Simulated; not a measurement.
**Li6MgBr8 (Fm-3m): V_Mg, q = +1**

Aim: the structure, spin and electronic states of V_Mg in Li6MgBr8 (Fm-3m) with charge +1. The model is a cell of 60 host atoms with 1 Mg taken out.

Calculated with an electronic-structure code; plane-wave PAW DFT, PBEsol and r2SCAN; relaxation and single points of a defect supercell at fixed charge in a uniform background.

## (1) The starting structure

The cell holds 59 atoms: 24 Li, 3 Mg and 32 Br. Cell: a = 10.847 Å, b = 10.847 Å, c = 10.847 Å, α = 90.0°, β = 90.0°, γ = 90.0°. It derives from Li6MgBr8 (space group Fm-3m). Nearest the centre at fractional (0.500, 0.000, 0.500): Br54 at 2.66 Å, Br46 at 2.66 Å, Br40 at 2.66 Å, Br38 at 2.66 Å, Br50 at 2.66 Å, Br59 at 2.66 Å, Li3 at 3.84 Å, Li7 at 3.84 Å. The cell carries charge +1.

The host's dielectric constants go in as inputs: 3.52 for the electrons alone, 11.03 with the ions, from a response run on this crystal (DFPT, PBEsol) at that run's own cell.

The cell's shortest repeat is 10.8 Å.

The total moment is held at 3 μB.

## (2) Relaxing the atoms, PBEsol

Random displacements of about 0.05 Å break the site symmetry at the start, so that the relaxation can reach a distorted minimum if there is one. Forces are taken at one point at (¼, ¼, ¼). The cell holds 1 electron fewer than the neutral one, with a uniform background that keeps it neutral on the whole. The moment is locked at 3 μB to get this spin state; other moments, where tried, are runs of their own.

qp1_M3.relax/input.yaml reads:

```yaml
crystal:
  lattice:
    - [10.84714592, 0.0, 0.0]
    - [0.0, 10.84714592, 0.0]
    - [0.0, 0.0, 10.84714592]
  atoms:
    - { symbol: Li, position: [0.25, 0.0, 0.25] }
    - { symbol: Li, position: [0.25, 0.5, 0.75] }
    - { symbol: Li, position: [0.75, 0.0, 0.75] }
    - { symbol: Li, position: [0.75, 0.5, 0.25] }
    - { symbol: Li, position: [0.0, 0.25, 0.25] }
    - { symbol: Li, position: [0.0, 0.75, 0.75] }
    - { symbol: Li, position: [0.5, 0.25, 0.75] }
    - { symbol: Li, position: [0.5, 0.75, 0.25] }
    - { symbol: Li, position: [0.0, 0.25, 0.75] }
    - { symbol: Li, position: [0.0, 0.75, 0.25] }
    - { symbol: Li, position: [0.5, 0.25, 0.25] }
    - { symbol: Li, position: [0.5, 0.75, 0.75] }
    - { symbol: Li, position: [0.25, 0.0, 0.75] }
    - { symbol: Li, position: [0.25, 0.5, 0.25] }
    - { symbol: Li, position: [0.75, 0.0, 0.25] }
    - { symbol: Li, position: [0.75, 0.5, 0.75] }
    - { symbol: Li, position: [0.25, 0.25, 0.0] }
    - { symbol: Li, position: [0.25, 0.75, 0.5] }
    - { symbol: Li, position: [0.75, 0.25, 0.5] }
    - { symbol: Li, position: [0.75, 0.75, 0.0] }
    - { symbol: Li, position: [0.25, 0.25, 0.5] }
    - { symbol: Li, position: [0.25, 0.75, 0.0] }
    - { symbol: Li, position: [0.75, 0.25, 0.0] }
    - { symbol: Li, position: [0.75, 0.75, 0.5] }
    - { symbol: Mg, position: [0.0, 0.0, 0.0] }
    - { symbol: Mg, position: [0.0, 0.5, 0.5] }
    - { symbol: Mg, position: [0.5, 0.0, 0.5] }
    - { symbol: Mg, position: [0.5, 0.5, 0.0] }
    - { symbol: Br, position: [0.25, 0.25, 0.25] }
    - { symbol: Br, position: [0.25, 0.75, 0.75] }
    - { symbol: Br, position: [0.75, 0.25, 0.75] }
    - { symbol: Br, position: [0.75, 0.75, 0.25] }
    - { symbol: Br, position: [0.25, 0.25, 0.75] }
    - { symbol: Br, position: [0.25, 0.75, 0.25] }
    - { symbol: Br, position: [0.75, 0.25, 0.25] }
    - { symbol: Br, position: [0.75, 0.75, 0.75] }
    - { symbol: Br, position: [0.0, 0.24494824, 0.0] }
    - { symbol: Br, position: [0.0, 0.74494824, 0.5] }
    - { symbol: Br, position: [0.5, 0.24494824, 0.5] }
    - { symbol: Br, position: [0.5, 0.74494824, 0.0] }
    - { symbol: Br, position: [0.25505176, 0.0, 0.5] }
    - { symbol: Br, position: [0.25505176, 0.5, 0.0] }
    - { symbol: Br, position: [0.75505176, 0.0, 0.0] }
    - { symbol: Br, position: [0.75505176, 0.5, 0.5] }
    - { symbol: Br, position: [0.24494824, 0.0, 0.0] }
    - { symbol: Br, position: [0.24494824, 0.5, 0.5] }
    - { symbol: Br, position: [0.74494824, 0.0, 0.5] }
    - { symbol: Br, position: [0.74494824, 0.5, 0.0] }
    - { symbol: Br, position: [0.0, 0.0, 0.75505176] }
    - { symbol: Br, position: [0.0, 0.5, 0.25505176] }
    - { symbol: Br, position: [0.5, 0.0, 0.25505176] }
    - { symbol: Br, position: [0.5, 0.5, 0.75505176] }
    - { symbol: Br, position: [0.0, 0.0, 0.24494824] }
    - { symbol: Br, position: [0.0, 0.5, 0.74494824] }
    - { symbol: Br, position: [0.5, 0.0, 0.74494824] }
    - { symbol: Br, position: [0.5, 0.5, 0.24494824] }
    - { symbol: Br, position: [0.0, 0.25505176, 0.5] }
    - { symbol: Br, position: [0.0, 0.75505176, 0.0] }
    - { symbol: Br, position: [0.5, 0.25505176, 0.0] }
    - { symbol: Br, position: [0.5, 0.75505176, 0.5] }
  supercell: [1, 1, 1]
  defects: [{ vacancy: 26 }]
total_charge: 1
basis:
  ecutwfc: 420
  xc_grid: 2
hamiltonian:
  xc: pbesol
kpoints:
  mp_grid: { grid: [1, 1, 1], shift: [0.25, 0.25, 0.25] }
magnetization:
  spin_polarized: true
  initial_magnetization: 3
  spin_locking: { lock_magnetization: hard }
scf:
  occupations: { method: fixed }
  max_iter: 60
output:
  forces: true
  charged_corrections: { epsilon: 3.52, static_epsilon: 11.03 }
relax:
  f_tol: 0.02
  max_steps: 80
  random_displacement: { amplitude: 0.05, seed: 5206 }
checkpoint:
  write: "../qp1_M3.relax.run"
  compress: false
  write_wavefunctions: true
  write_every: 100000
```

Command:

```bash
$ dft run input.yaml --threads 4 --pin off --max-ram 7536MiB --backend cpu --events-out ev --progress --plain --runs-dir out
```

Numbers of over 12 decimals in the logs are rounded to 6 here.

The log of the run:

```text
[... repeated set-up lines and file paths are left out, and long positions are rounded to six places ...]
Engine: dft, x86_64-unknown-linux-gnu
Pseudopotentials: kind: paw
Pseudopotential: Li, paw, valence charge 3, recommended cutoff 420 eV (normal), Li.paw
Pseudopotential: Mg, paw, valence charge 10, recommended cutoff 420 eV (normal), Mg.paw
Pseudopotential: Br, paw, valence charge 7, recommended cutoff 420 eV (normal), Br.paw
Functional definition: PBEsol
  exchange = pbesol_x
  correlation = pbesol_c
Crystal: 59 atoms, lattice volume = 1276.281 Å³
Basis set: ecut = 420 eV, 24885 PW (Γ), exchange–correlation on 150×150×150 points (8 copies of the dense FFT grid, shifted against one another)
Bands: 223, of which v1, the nominal top of the filled ones, is band 163 counted from 1 (162 counted from 0)
Symmetry: 1 space group operations
k-points: 1
Non-local potential: Li, projectors of the file, l = 0: 3, l = 1: 2, l = 2: 1
Non-local potential: Mg, projectors of the file, l = 0: 3, l = 1: 2, l = 2: 1
Non-local potential: Br, projectors of the file, l = 0: 2, l = 1: 2, l = 2: 2
PAW form: soft (Blöchl's): semilocal exchange-correlation on the pseudo side does not see the compensation charge
PAW frozen core: Mg, regenerated for the run's functional, and the local potential with it (the file was generated under x = pbe(κ = 0.804, μ = 0.219515), c = pbe(β = 0.066725))
PAW frozen core: Br, regenerated for the run's functional, and the local potential with it (the file was generated under x = pbe(κ = 0.804, μ = 0.219515), c = pbe(β = 0.066725))
PAW one-centre angular grid: Li, 110 points (default); XC on 64 Gauss nodes
PAW one-centre angular grid: Mg, 110 points (default); XC on 64 Gauss nodes
PAW one-centre angular grid: Br, 110 points (default); XC on 64 Gauss nodes
Initial density: superposition of atomic densities (chi_scale 0.1, normalization cell, long waves kept (reshape's long-wave potential 0.38 eV rms))
Starting moments: Σ|m| = 3 μB on 59 of 59 sites
Initial wavefunctions: pseudopotential atomic-orbital guess
Functional: x = pbesol(κ = 0.804, μ = 0.123457), c = pbesol(β = 0.046)
SCF iter   1: F=—  HF=-98272.819292 eV  |F-HF|=—  |Δ(HF+E_count)|=         —  Δρ=2.27e-2 (↑1.49e-2 ↓2.27e-2)  dr2=3.10e1  dr2_m=5.16e-1  M=3.000 μB ∫|m|=3.054 μB  β_m=0.30  ethr=3.10e-3  ⟨swp⟩=6.0  Hψ=1474  notcnv=0  defer=110
preconditioner: auto → Resta (q_TF=auto, 2.172 Å⁻¹)  ε∞=3.0  [insulator: Δε(μ)=0.016 eV  Ē_g=11.559 eV  n_scr=250 (ndim 8)  ℏωp=16.5 eV  f_vac=0.002  ε∞_Penn≈3.0]
spin=Collinear: Resta preconditioning applied to the charge; magnetization (m = ρ↑ − ρ↓) channel mixes plain (no charge-response kernel on spin).
[...]
Absolute magnetization: 3.0888 μB (∫|ρ↑−ρ↓|, with the PAW one-centre terms)
Spin contamination: 0.0024 ħ² per cell (⟨S²⟩ above its minimum at these occupations)
Per-site moments (μB) at R_I (Å): [(-0.000527677, 1.088436), (-5.7960655122033506e-5, 1.079398), (-0.000583585, 1.102670), [... 56 left out ...]
Free energy (F): -98263.564075 eV
Harris-Foulkes:  -98263.564075 eV  (|F-HF|=4.62e-7)
Internal energy: -98263.564075 eV  (E = F + TS)
E sigma→0 (E₀):  -98263.564075 eV
Fermi energy:    2.297362 (↑ 2.133342, ↓ 2.297362) eV
--- Per-component energies (eV) ---
  E_band       = -3664.431633
  E_kinetic    = 5021.329564
  E_local      = -15401.033800  (includes V_loc(G=0)·N_el)
  E_nonlocal   = 1750.032570
  E_hartree    = 4737.887647
  E_xc         = -8715.521417
  E_vxc        = -3772.710541  (∫ρ·V_xc dr)
  E_paw        = -71806.466174  (= ΣΔE_a)
  E_vpaw       = -737.816752  (= ΣTr[D̂ρ^β])
  E_aug_tail   = 0.000332  (compensation charges beyond the density's cutoff)
  E_ewald      = -13852.922034
  E_core_change = 3.129237  (= ΣΔE_core)
  E_smearing   = -0.000000  (= −TS)
  E_closure    = 0.000000  (closes the sum)
  E_deformation_potential = 10.571790  (in the stress; not in F)
  Σ components = -98263.564075   (vs F -98263.564075, Δ=0.00e0)
--- Forces (eV/Å), atoms counted from 1 ---
  atom   1  Li     0.02842579     0.06742415     0.02798051
  atom   2  Li     0.09910418     0.00718247     0.01857682
  atom   3  Li    -0.02735622     0.01615283    -0.07279220
  [... 17 atoms left out ...]
  atom  21  Li     0.02977808    -0.04025589    -0.04809091
  [... 2 atoms left out ...]
  atom  24  Li    -0.02499381     0.07812016     0.02560046
  [... 13 atoms left out ...]
  atom  38  Br     0.07819094    -0.04473853     0.05170669
  [... 1 atom left out ...]
  atom  40  Br     0.01357169     0.04265785     0.01975768
  [... 5 atoms left out ...]
  atom  46  Br    -0.03464377     0.01940956    -0.04155929
  [... 3 atoms left out ...]
  atom  50  Br     0.05517759    -0.03938136     0.04276781
  [... 3 atoms left out ...]
  atom  54  Br     0.13652817     0.09791707     0.01437738
  [... 4 atoms left out ...]
  atom  59  Br    -0.01583955    -0.00847511    -0.12774960
  max |Σ_I F_I| component: 8.60e-5 eV/Å
--- Charged-cell corrections in eV (Makov–Payne, q = +1.000 e, ε = 11.030) ---
  F (periodic)     = -98263.564075  (uncorrected; the corrections below are reported, never added to it)
  E_corr1          = +0.170740  (monopole, q²α_M/2εL)
  F Makov-Payne    = -98263.393334  (F + E_corr1; no measured alignment; for a localised charge, not one spread in a band: unchecked)
  no potential alignment in this run, which stands beside a crystal: run the host's input off dft write-host-input, and read the two finished runs by dft place-levels (neither reads a slab, a wire or a sheet, whose cell leaves a vacuum)
--- Band table (eV) ---
  k-point 0 ↑: bands = ["-71.5806", "-71.5460", "-71.5074", "-41.4530", [... 215 left out ...] "11.7180", "11.8310", "11.9211", "12.4289"]
  k-point 0 ↓: bands = ["-71.5804", "-71.5460", "-71.5073", "-41.4540", [... 215 left out ...] "11.7370", "11.8446", "11.9401", "12.4265"]
End of that report.
Error: did not converge after 60 iterations: dr2 = 1.06e-2 (threshold 3.77e-6), under the density mixer `msr1`, which `scf.mixing.algorithm: auto` chose by the deck's other keys (type `scf.mixing.algorithm: msr1` to keep it); [...]
[key lines of the parts left out:]
Magnetization: 3.0000 μB (164.0000 up, 161.0000 down)
```

The job ended after 59 s (4 threads of Intel Xeon 6975P-C (Granite Rapids), shared host; peak memory 2.6 GiB).

The run stopped without converging, so none of its numbers is a property of the system.

The program's message: “Error: did not converge after 60 iterations: dr2 = 1.06e-2 (threshold 3.77e-6), under the density mixer `msr1`, which `scf.mixing.algorithm: auto` chose by the deck's other keys (type `scf.mixing.algo …”

## (3) Geometry

Random displacements of about 0.05 Å break the site symmetry at the start, so that the relaxation can reach a distorted minimum if there is one. Forces are taken at one point at (¼, ¼, ¼). The cell holds 1 electron fewer than the neutral one, with a uniform background that keeps it neutral on the whole. The moment is locked at 3 μB to get this spin state; other moments, where tried, are runs of their own.

Run again with a Fermi–Dirac width of 0.01 eV in place of fixed occupations.

qp1_M3.relax_smeared/input.yaml, as its differences from qp1_M3.relax/input.yaml of step 2:

```diff
@@ -81,3 +81,3 @@
 scf:
-  occupations: { method: fixed }
+  occupations: { method: fermi_dirac, width: 0.01 }
   max_iter: 60
@@ -91,3 +91,3 @@
 checkpoint:
-  write: "../qp1_M3.relax.run"
+  write: "../qp1_M3.relax_smeared.run"
   compress: false
```

The log of the run:

```text
[...]
Crystal: 59 atoms, lattice volume = 1276.281 Å³
Basis set: ecut = 420 eV, 24885 PW (Γ), exchange–correlation on 150×150×150 points (8 copies of the dense FFT grid, shifted against one another)
Bands: 223, of which v1, the nominal top of the filled ones, is band 163 counted from 1 (162 counted from 0)
Symmetry: 1 space group operations
k-points: 1
[...]
Starting moments: Σ|m| = 3 μB on 59 of 59 sites
[...]
SCF iter   1: F=—  HF=-98272.771569 eV  |F-HF|=—  |Δ(HF+E_count)|=         —  Δρ=2.25e-2 (↑1.49e-2 ↓2.25e-2)  dr2=3.03e1  dr2_m=4.96e-1  M=3.000 μB ∫|m|=3.051 μB  β_m=0.30  ethr=3.10e-3  ⟨swp⟩=8.0  Hψ=2212  notcnv=0  defer=56
[...]
spin=Collinear: Kerker preconditioning applied to the charge; magnetization (m = ρ↑ − ρ↓) channel mixes plain (no charge-response kernel on spin).
SCF iter   2: F=—  HF=-98269.522689 eV  |F-HF|=—  |Δ(HF+E_count)|=    3.25e0  Δρ=1.65e-2 (↑1.10e-2 ↓1.65e-2)  dr2=2.07e1  dr2_m=2.51e-1  M=3.000 μB ∫|m|=3.051 μB  β_m=0.65  ethr=3.10e-3  ⟨swp⟩=2.0  Hψ=524  notcnv=0  defer=108
[...]
SCF iter  20: F=-98263.579619 eV  HF=-98263.579619 eV  |F-HF|=1.49e-7  |Δ(HF+E_count)|=   1.83e-7  Δρ=1.95e-6 (↑1.06e-6 ↓1.95e-6)  dr2=3.78e-7  dr2_m=8.55e-9  M=3.000 μB ∫|m|=3.107 μB  ethr=7.52e-10  ⟨swp⟩=2.0  Hψ=778  notcnv=0
SCF 1 converged in 20 iterations: F = -98263.579619 eV  dr2 = 3.78e-7
[...]
relax step   1: F+E_penalty+E_count = -98263.57961891 eV  Δ(F+E_penalty+E_count) = +0.000e0 eV  max|allowed force component| = 2.469e-1 eV/Å  Δτ_max = 0.0000 Å  (20 SCF iters, dr2 threshold 1.00e-5 eV, accepted)
[... the SCF cycles and remarks between the steps are left out from here to the last step ...]
relax step   2: F+E_penalty+E_count = -98263.60008127 eV  Δ(F+E_penalty+E_count) = -2.046e-2 eV  max|allowed force component| = 2.526e-1 eV/Å  Δτ_max = 0.1950 Å  (15 SCF iters, dr2 threshold 3.81e-6 eV, accepted)
relax step   3: F+E_penalty+E_count = -98263.76930238 eV  Δ(F+E_penalty+E_count) = -1.692e-1 eV  max|allowed force component| = 4.104e-2 eV/Å  Δτ_max = 0.1395 Å  (14 SCF iters, dr2 threshold 3.99e-6 eV, accepted)
SCF iter   1: F=—  HF=-98263.777955 eV  |F-HF|=—  |Δ(HF+E_count)|=         —  Δρ=7.80e-4 (↑4.32e-4 ↓7.80e-4)  dr2=1.37e-2  dr2_m=1.30e-3  M=3.000 μB ∫|m|=3.113 μB  β_m=0.30  ethr=5.93e-5  ⟨swp⟩=7.0  Hψ=1295  notcnv=0  defer=108
[...]
SCF iter  16: F=-98263.776022 eV  HF=-98263.776022 eV  |F-HF|=3.03e-9  |Δ(HF+E_count)|=  4.66e-10  Δρ=2.94e-7 (↑1.12e-7 ↓2.94e-7)  dr2=5.16e-9  dr2_m=2.30e-10  M=3.000 μB ∫|m|=3.110 μB  ethr=3.57e-12  ⟨swp⟩=1.5  Hψ=849  notcnv=0
SCF 4 converged in 16 iterations: F = -98263.776022 eV  dr2 = 5.16e-9
relax step   4: F+E_penalty+E_count = -98263.77602232 eV  Δ(F+E_penalty+E_count) = -6.720e-3 eV  max|allowed force component| = 1.311e-2 eV/Å  Δτ_max = 0.0464 Å  (16 SCF iters, accepted)
NSCF: frozen V_eff on 1 k-points
the band table was solved once a step of the walk had ended and its energy, with any forces and stress, was formed, with the checks that follow a solve (2277 applications of the Hamiltonian). They found nothing against the state; [...]
SCF converged after 16 iterations
Stability checked in part: among states of this total moment the steps that led to this state did not find it unstable. No probe was made; neither looks for a lower state of another moment (fixed_total_moment; see scf.lower_state_search)
Magnetization: 3.0000 μB (164.0000 up, 161.0000 down)
Absolute magnetization: 3.0854 μB (∫|ρ↑−ρ↓|, with the PAW one-centre terms)
[...]
Per-site moments (μB) at R_I (Å): [(-0.000421313, 1.100495), (-9.80675036723056e-6, 1.114681), (-0.000421181, 1.098532), [... 56 left out ...]
Free energy (F): -98263.776022 eV
[...]
Internal energy: -98263.758908 eV  (E = F + TS)
E sigma→0 (E₀):  -98263.767465 eV
Entropy (-TS):   -0.017114 eV (-0.290 meV/atom)
Fermi energy:    2.288735 (↑ 4.850317, ↓ 2.288735) eV
[...]
--- Forces (eV/Å), atoms counted from 1 ---
  atom   1  Li    -0.00102127    -0.00205223    -0.00189634
  atom   2  Li     0.00414386     0.00007039    -0.00298585
  atom   3  Li     0.00321535     0.00110087    -0.00125282
  [... 17 atoms left out ...]
  atom  21  Li     0.00037331    -0.00154073     0.00128883
  [... 2 atoms left out ...]
  atom  24  Li     0.00231372     0.00418300     0.00015629
  [... 13 atoms left out ...]
  atom  38  Br    -0.00303124     0.00704945     0.00468586
  [... 1 atom left out ...]
  atom  40  Br    -0.00052547    -0.00147587     0.00223558
  [... 5 atoms left out ...]
  atom  46  Br     0.00641847    -0.00085075     0.00322750
  [... 3 atoms left out ...]
  atom  50  Br    -0.00872770    -0.00634788    -0.00754270
  [... 3 atoms left out ...]
  atom  54  Br    -0.01145326    -0.00789262    -0.00462991
  [... 4 atoms left out ...]
  atom  59  Br    -0.00113371    -0.00074777     0.00922753
  max |Σ_I F_I| component: 1.40e-5 eV/Å
--- Charged-cell corrections in eV (Makov–Payne, q = +1.000 e, ε = 11.030) ---
[...]
E_corr1          = +0.170740  (monopole, q²α_M/2εL)
[...]
--- Band table (eV) ---
[...]
--- Relaxed structure (4 steps of the walk, 4 accepted, 0 SCFs on fresh bases) ---
  F+E_penalty+E_count = -98263.77602232 eV   max|allowed force component| = 1.311e-2 eV/Å
  atoms:
    - { symbol: Li, position: [0.252345, -0.002403, 0.251813] }
    - { symbol: Li, position: [0.250255, 0.500306, 0.749564] }
    - { symbol: Li, position: [0.748434, 0.002620, 0.748364] }
    [... 17 atoms left out ...]
    - { symbol: Li, position: [0.255226, 0.245249, 0.500873] }
    [... 2 atoms left out ...]
    - { symbol: Li, position: [0.745115, 0.754239, 0.498845] }
    [... 13 atoms left out ...]
    - { symbol: Br, position: [0.503693, 0.243223, 0.504589] }
    [... 1 atom left out ...]
    - { symbol: Br, position: [0.258181, -0.002707, 0.497695] }
    [... 5 atoms left out ...]
    - { symbol: Br, position: [0.741576, 0.003068, 0.501994] }
    [... 3 atoms left out ...]
    - { symbol: Br, position: [0.498759, -0.004746, 0.256562] }
    [... 3 atoms left out ...]
    - { symbol: Br, position: [0.502964, 0.005146, 0.744579] }
    [... 4 atoms left out ...]
    - { symbol: Br, position: [0.497351, 0.756335, 0.494492] }
```

The job ended after 74 s (4 threads; peak memory 3 GiB).

Relaxation path:

```tsv
step	energy less that of the first step (eV)	largest force component (eV/Å)
1	0.0000	0.2469
2	-0.0205	0.2526
3	-0.1897	0.0410
4	-0.1964	0.0131
```

The atoms that moved most (Å, from the sites as typed, ahead of the random displacement, the mean shift of all atoms taken out):

```tsv
atom	dx	dy	dz	length
Li12	-0.004	0.068	-0.064	0.093
Li11	0.002	-0.065	0.064	0.091
Li21	0.054	-0.052	0.010	0.075
Li24	-0.056	0.045	-0.012	0.073
Li13	0.051	0.007	-0.051	0.073
Br59	-0.032	0.013	-0.059	0.068
Br38	0.037	-0.019	0.051	0.066
Li15	-0.044	-0.008	0.044	0.063
```

The largest force component ends at 0.0131 eV/Å, within the tolerance of 0.02 eV/Å. The energy fell by 0.20 eV, counted from the randomly displaced start.

Neighbours of the ideal centre at the end:

```tsv
atom	distance (Å)
Br46	2.621
Br40	2.623
Br38	2.639
Br50	2.641
Br59	2.644
Br54	2.654
Li12	3.741
Li11	3.745
Li21	3.759
Li13	3.760
Li24	3.765
Li15	3.775
Li1	3.803
```

[end of part 1 of 2]

[Logs are printed without paths, hosts, clocks, repeated set-up lines and the standing remarks that a program may print on its own settings, such as how far it seeks lower states.]

[Hosts, paths, dates, database ids (printed as entryN), source tags and the programs' standing remarks are cut or masked in the printed files.]

[A defect's name tells the site on which it was built; relaxed atoms can leave that site.]

[For some hosts the program warned that the k-mesh of the response run may be too coarse for force constants and the static dielectric constant; such warnings are not shown here.]
